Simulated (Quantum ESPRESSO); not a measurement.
# ZnSe (Stilleite): potentials for phonons

Wanted: the same phonon run on ZnSe (Stilleite) at several levels.

Main program and level: Quantum ESPRESSO 7.5; DFT LDA, scalar-relativistic, plane waves, JTH PAW pseudopotentials.

**What experiment says.**

For ZnSe, zincblende (pure ZnSe, earlier work), “Phonon-based partition of (ZnSe-like) semiconductor mixed crystals on approach to their pressure-induced structural transition” (2020, arxiv:2008.07187) quotes earlier work: Raman mode (TO) about 207 cm⁻¹ [Literature Raman frequency quoted as a normalising parameter in the cross-section model].

### 1. Set-up

Symmetry: F-43m, No. 216, cubic system. Conventional cell: a = 5.668 Å, b = 5.668 Å, c = 5.668 Å, α = 90.00°, β = 90.00°, γ = 90.00°. Nearest to Zn lie 4 Se at 2.45 Å. Nearest to Se lie 4 Zn at 2.45 Å. Farther neighbours and most contacts between anions are not listed.

### 2. A first look

Before anything dear is run, a loose run with smearing shows whether this is a metal and how far the cell is from rest.

probe.in reads:

```
 &control
    calculation='scf',
    prefix='x',
    outdir='./tmp',
    pseudo_dir='./pseudo',
    tprnfor=.true.,
    tstress=.true.,
    verbosity='high',
 /
 &system
    ibrav=0,
    nat=2,
    ntyp=2,
    ecutwfc=50.0,
    ecutrho=250.0,
    occupations='smearing',
    smearing='gaussian',
    degauss=0.01,
 /
 &electrons
    conv_thr=1.0d-07,
    mixing_beta=0.7,
    electron_maxstep=100,
 /
ATOMIC_SPECIES
 Zn     65.3800  Zn.upf
 Se     78.9710  Se.upf
CELL_PARAMETERS angstrom
     0.000000000    2.833800000    2.833800000
     2.833800000    0.000000000    2.833800000
     2.833800000    2.833800000    0.000000000
ATOMIC_POSITIONS crystal
 Zn     0.000000000   0.000000000   0.000000000
 Se     0.250000000   0.250000000   0.250000000
K_POINTS automatic
 6 6 6 0 0 0
```

Run with:

```bash
OMP_NUM_THREADS=1 mpirun -n 4 pw.x -nk 4 -in probe.in > probe.out
```

Log:

```text
[banners, grids, parts of the stress and lines that vanish by symmetry left out]
Program PWSCF v.7.5
     file Zn.upf: wavefunction(s)  0S 0P 0P 3D 0D renormalized
     file Se.upf: wavefunction(s)  0S 4P 0P renormalized
[...]
kinetic-energy cutoff     =      50.0000  Ry
     charge density cutoff     =     250.0000  Ry
     scf convergence threshold =      1.0E-07
[...]
Exchange-correlation= SLA PW NOGX NOGC
                           (   1   4   0   0   0   0   0)
[...]
24 Sym. Ops. (no inversion) found
[...]
(     0          1          0      )
                  (     0          0          1      )
[...]
( -0.0000000  1.0000000  0.0000000 )
                  ( -0.0000000  0.0000000  1.0000000 )
[...]
(     1          0         -1      )
                  (     0          0         -1      )
[...]
(  0.0000000  1.0000000 -0.0000000 )
[...]
(     1         -1          0      )
                  (     0         -1          0      )
[...]
(  0.0000000 -0.0000000  1.0000000 )
                  (  0.0000000 -1.0000000  0.0000000 )
[...]
number of k points=    16  Gaussian smearing, width (Ry)=  0.0100
[...]
End of self-consistent calculation
[...]
the Fermi energy is     6.2770 ev
!    total energy              =    -421.49787756 Ry
[...]
convergence has been achieved in   7 iterations
[...]
atom    1 type  1   force =     0.00000000    0.00000000   -0.00000000
     atom    2 type  2   force =    -0.00000000   -0.00000000    0.00000000
[...]
Total force =     0.000000     Total SCF correction =     0.000000
[...]
total   stress  (Ry/bohr**3)                   (kbar)     P=      -25.40
[...]
XML data file, charge density, pseudopotentials, collected wavefunctions

   JOB DONE.
```

The job ended after 3.7 s (4 MPI ranks of Arm Neoverse V1, shared host).

Read from the output:

| Quantity | Value |
| --- | --- |
| volume per atom | 22.76 Å³ |
| pressure | -2.54 GPa |
| gap on the k-mesh | 1.032 eV |

A gap of 1.0 eV opens on this mesh, so the crystal is taken as an insulator; the start stands at -2.5 GPa.

### 3. Relaxation

The relaxation runs at a cutoff a fifth above that of the response, since stress converges more slowly with the basis than frequencies do. Forces and stress are brought to rest with tight thresholds.

relax.in reads:

```
 &control
    calculation='vc-relax',
    prefix='x',
    outdir='./tmp',
    pseudo_dir='./pseudo',
    tprnfor=.true.,
    tstress=.true.,
    forc_conv_thr=2.0d-05,
    etot_conv_thr=1.0d-07,
    nstep=40,
 /
 &system
    ibrav=0,
    nat=2,
    ntyp=2,
    ecutwfc=60,
    ecutrho=300.0,
    occupations='fixed',
    nbnd=11,
 /
 &electrons
    conv_thr=1.0d-11,
    mixing_beta=0.7,
    electron_maxstep=100,
 /
 &ions
 /
 &cell
    press_conv_thr=0.2,
 /
ATOMIC_SPECIES
 Zn     65.3800  Zn.upf
 Se     78.9710  Se.upf
CELL_PARAMETERS angstrom
     0.000000000    2.833800000    2.833800000
     2.833800000    0.000000000    2.833800000
     2.833800000    2.833800000    0.000000000
ATOMIC_POSITIONS crystal
 Zn     0.000000000   0.000000000   0.000000000
 Se     0.250000000   0.250000000   0.250000000
K_POINTS automatic
 8 8 8 0 0 0
```

Run with:

```bash
OMP_NUM_THREADS=1 mpirun -n 4 pw.x -nk 4 -in relax.in > relax.out
```

Log:

```text
[banners, grids, parts of the stress and lines that vanish by symmetry left out]
[banner, memory and clock lines left out]
Program PWSCF v.7.5

[...]
kinetic-energy cutoff     =      60.0000  Ry
     charge density cutoff     =     300.0000  Ry
     scf convergence threshold =      1.0E-11
[...]
energy convergence thresh.=      1.0E-07
     force convergence thresh. =      2.0E-05
     press convergence thresh. =      2.0E-01
     Exchange-correlation= SLA PW NOGX NOGC
                           (   1   4   0   0   0   0   0)
[...]
24 Sym. Ops. (no inversion) found
[...]
number of k points=    29
[...]
End of self-consistent calculation
[...]
highest occupied, lowest unoccupied level (ev):     5.7480    6.7825
!    total energy              =    -421.49846596 Ry
[...]
convergence has been achieved in  11 iterations
[...]
atom    1 type  1   force =     0.00000000    0.00000000    0.00000000
     atom    2 type  2   force =     0.00000000    0.00000000    0.00000000
     Total force =     0.000000     Total SCF correction =     0.000000
[...]
total   stress  (Ry/bohr**3)                   (kbar)     P=      -34.62
[...]
number of bfgs steps    =   0
[...]
CELL_PARAMETERS (angstrom)
[...]
ATOMIC_POSITIONS (crystal)
Zn               0.0000000000        0.0000000000        0.0000000000
Se               0.2500000000        0.2500000000        0.2500000000
[...]
New effective cutoffs (rho, wfc):  302.28   60.70
[...]
End of self-consistent calculation
[...]
highest occupied, lowest unoccupied level (ev):     5.9802    7.0861
!    total energy              =    -421.49954774 Ry
[...]
convergence has been achieved in  24 iterations
[...]
atom    1 type  1   force =    -0.00000000   -0.00000000    0.00000000
     atom    2 type  2   force =     0.00000000   -0.00000000   -0.00000000
     Total force =     0.000000     Total SCF correction =     0.000000
[...]
total   stress  (Ry/bohr**3)                   (kbar)     P=      -24.28
[...]
number of bfgs steps    =   1
[...]
CELL_PARAMETERS (angstrom)
[...]
ATOMIC_POSITIONS (crystal)
Zn               0.0000000000        0.0000000000       -0.0000000000
Se               0.2500000000        0.2500000000        0.2500000000
[...]
New effective cutoffs (rho, wfc):  307.72   61.80
[...]
End of self-consistent calculation
[...]
highest occupied, lowest unoccupied level (ev):     6.3402    7.5560
!    total energy              =    -421.50040371 Ry
[...]
convergence has been achieved in  28 iterations
[...]
atom    1 type  1   force =     0.00000000   -0.00000000   -0.00000000
     atom    2 type  2   force =    -0.00000000   -0.00000000    0.00000000
     Total force =     0.000000     Total SCF correction =     0.000000
[...]
total   stress  (Ry/bohr**3)                   (kbar)     P=       -6.90
[...]
number of bfgs steps    =   2
[...]
CELL_PARAMETERS (angstrom)
[...]
ATOMIC_POSITIONS (crystal)
[...]
New effective cutoffs (rho, wfc):  309.86   62.23
[...]
End of self-consistent calculation
[...]
highest occupied, lowest unoccupied level (ev):     6.4835    7.7428
!    total energy              =    -421.50047090 Ry
[...]
convergence has been achieved in  29 iterations
[...]
atom    1 type  1   force =     0.00000000    0.00000000    0.00000000
     atom    2 type  2   force =     0.00000000    0.00000000    0.00000000
     Total force =     0.000000     Total SCF correction =     0.000000
[...]
total   stress  (Ry/bohr**3)                   (kbar)     P=        0.49
[...]
number of bfgs steps    =   3
[...]
CELL_PARAMETERS (angstrom)
[...]
ATOMIC_POSITIONS (crystal)
[...]
New effective cutoffs (rho, wfc):  309.72   62.20
[...]
End of self-consistent calculation
[...]
highest occupied, lowest unoccupied level (ev):     6.4740    7.7304
!    total energy              =    -421.50047122 Ry
[...]
convergence has been achieved in  24 iterations
[...]
atom    1 type  1   force =     0.00000000   -0.00000000    0.00000000
     atom    2 type  2   force =    -0.00000000    0.00000000    0.00000000
     Total force =     0.000000     Total SCF correction =     0.000000
[...]
total   stress  (Ry/bohr**3)                   (kbar)     P=       -0.02
[...]
number of bfgs steps    =   4
[...]
small trust_radius: resetting bfgs history
[...]
CELL_PARAMETERS (angstrom)
[...]
ATOMIC_POSITIONS (crystal)
[...]
New effective cutoffs (rho, wfc):  309.72   62.20
[...]
End of self-consistent calculation
[...]
highest occupied, lowest unoccupied level (ev):     6.4742    7.7306
!    total energy              =    -421.50047122 Ry
[...]
convergence has been achieved in  17 iterations
[...]
atom    1 type  1   force =     0.00000000   -0.00000000    0.00000000
     atom    2 type  2   force =    -0.00000000    0.00000000   -0.00000000
     Total force =     0.000000     Total SCF correction =     0.000000
[...]
total   stress  (Ry/bohr**3)                   (kbar)     P=       -0.01
[...]
bfgs converged in   6 scf cycles and   5 bfgs steps
[...]
End of BFGS Geometry Optimization
     Final enthalpy           =    -421.5004712214 Ry
     File ./tmp/x.bfgs deleted, as requested
[...]
CELL_PARAMETERS (angstrom)
[...]
ATOMIC_POSITIONS (crystal)
Zn              -0.0000000000        0.0000000000       -0.0000000000
Se               0.2500000000        0.2500000000        0.2500000000
[...]
Final scf calculation at the relaxed structure.
[...]
kinetic-energy cutoff     =      60.0000  Ry
     charge density cutoff     =     300.0000  Ry
     scf convergence threshold =      1.0E-13
[...]
press convergence thresh. =      2.0E-01
     Exchange-correlation= SLA PW NOGX NOGC
                           (   1   4   0   0   0   0   0)
[...]
24 Sym. Ops. (no inversion) found
[...]
number of k points=    29
[...]
c_bands:  1 eigenvalues not converged
     c_bands:  1 eigenvalues not converged
     c_bands:  1 eigenvalues not converged
     c_bands:  1 eigenvalues not converged
[...]
End of self-consistent calculation
[...]
highest occupied, lowest unoccupied level (ev):     6.4742    7.7306
!    total energy              =    -421.50042199 Ry
[...]
convergence has been achieved in  15 iterations
[...]
atom    1 type  1   force =     0.00000000   -0.00000000    0.00000000
     atom    2 type  2   force =    -0.00000000    0.00000000   -0.00000000
     Total force =     0.000000     Total SCF correction =     0.000000
[...]
total   stress  (Ry/bohr**3)                   (kbar)     P=       -0.04
[...]
XML data file, charge density, pseudopotentials, collected wavefunctions
```

Wall time 77 s (4 MPI ranks).

Relaxation path:

| step | energy less that of the first step (eV) | largest force (eV/Å) | pressure (GPa) | volume (Å³) |
| --- | --- | --- | --- | --- |
| 1 | 0.0000 | 0.0000 | -3.46 | 45.51 |
| 2 | -0.0147 | 0.0000 | -2.43 | 44.71 |
| 3 | -0.0264 | 0.0000 | -0.69 | 43.53 |
| 4 | -0.0273 | 0.0000 | 0.05 | 43.08 |
| 5 | -0.0273 | 0.0000 | 0.00 | 43.11 |
| 6 | -0.0273 | 0.0000 | 0.00 | 43.11 |
| 7 | -0.0266 | 0.0000 | 0.00 | 43.11 |

| conventional cell, symmetrised | before | after | change |
| --- | --- | --- | --- |
| a (Å) | 5.668 | 5.566 | -1.8 % |
| b (Å) | 5.668 | 5.566 | -1.8 % |
| c (Å) | 5.668 | 5.566 | -1.8 % |
| volume (Å³/atom) | 22.76 | 21.56 | -5.3 % |

The relaxed structure:

```xyz
2
Lattice="0.0000 2.7831 2.7831 2.7831 0.0000 2.7831 2.7831 2.7831 0.0000" Properties=species:S:1:pos:R:3 pbc="T T T"
Zn    0.0000    0.0000    0.0000
Se    1.3915    1.3915    1.3915
```

The last row of the table of steps is pw.x's closing run on a basis chosen anew for the final cell, so its energy can jump.

This step gave:

| Item | Value |
| --- | --- |
| volume per atom | 21.56 Å³ |
| pressure | -0.004 GPa |
| gap on the k-mesh | 1.256 eV |

The volume changes by -5.3 % from the cell with which this run began.

### 4. Ground state

Perturbation theory inherits every error of the wavefunctions, so the threshold is set near the limit of the arithmetic. With a gap, occupations are fixed, which also allows the response to an electric field.

scf.in reads:

```
 &control
    calculation='scf',
    prefix='x',
    outdir='./tmp',
    pseudo_dir='./pseudo',
    tprnfor=.true.,
    tstress=.true.,
 /
 &system
    ibrav=0,
    nat=2,
    ntyp=2,
    ecutwfc=50.0,
    ecutrho=250.0,
    occupations='fixed',
    nbnd=11,
 /
 &electrons
    conv_thr=1.0d-12,
    mixing_beta=0.7,
    electron_maxstep=100,
 /
ATOMIC_SPECIES
 Zn     65.3800  Zn.upf
 Se     78.9710  Se.upf
CELL_PARAMETERS angstrom
     0.000000000    2.783066701    2.783066701
     2.783066701    0.000000000    2.783066701
     2.783066701    2.783066701    0.000000000
ATOMIC_POSITIONS crystal
 Zn     0.000000000   0.000000000   0.000000000
 Se     0.250000000   0.250000000   0.250000000
K_POINTS automatic
 8 8 8 0 0 0
```

Run with:

```bash
OMP_NUM_THREADS=1 mpirun -n 4 pw.x -nk 4 -in scf.in > scf.out
```

Log:

```text
[banners, grids, parts of the stress and lines that vanish by symmetry left out]
[banner, memory and clock lines left out]
Program PWSCF v.7.5

[...]
kinetic-energy cutoff     =      50.0000  Ry
     charge density cutoff     =     250.0000  Ry
     scf convergence threshold =      1.0E-12
[...]
Exchange-correlation= SLA PW NOGX NOGC
                           (   1   4   0   0   0   0   0)
[...]
24 Sym. Ops. (no inversion) found
[...]
number of k points=    29
[...]
End of self-consistent calculation
[...]
highest occupied, lowest unoccupied level (ev):     6.4742    7.7306
!    total energy              =    -421.50028896 Ry
[...]
convergence has been achieved in  12 iterations
[...]
atom    1 type  1   force =    -0.00000000    0.00000000    0.00000000
     atom    2 type  2   force =     0.00000000    0.00000000    0.00000000
     Total force =     0.000000     Total SCF correction =     0.000000
[...]
total   stress  (Ry/bohr**3)                   (kbar)     P=        0.34
[...]
XML data file, charge density, pseudopotentials, collected wavefunctions
```

Wall time 6.8 s (4 MPI ranks); 27 s of CPU time.

Numbers from this step:

```
pressure : 0.034 GPa
```

The cell stands at 0.034 GPa, close enough for phonons.

[end of part 1 of 3]

[Host names and launcher messages were left out of these logs when they were recorded.]

[Logs are printed without paths, hosts, clocks, repeated set-up lines and the standing remarks that a program may print on its own settings, such as how far it seeks lower states.]

[Hosts, paths, dates, database ids (printed as entryN), source tags and the programs' standing remarks are cut or masked in the printed files.]
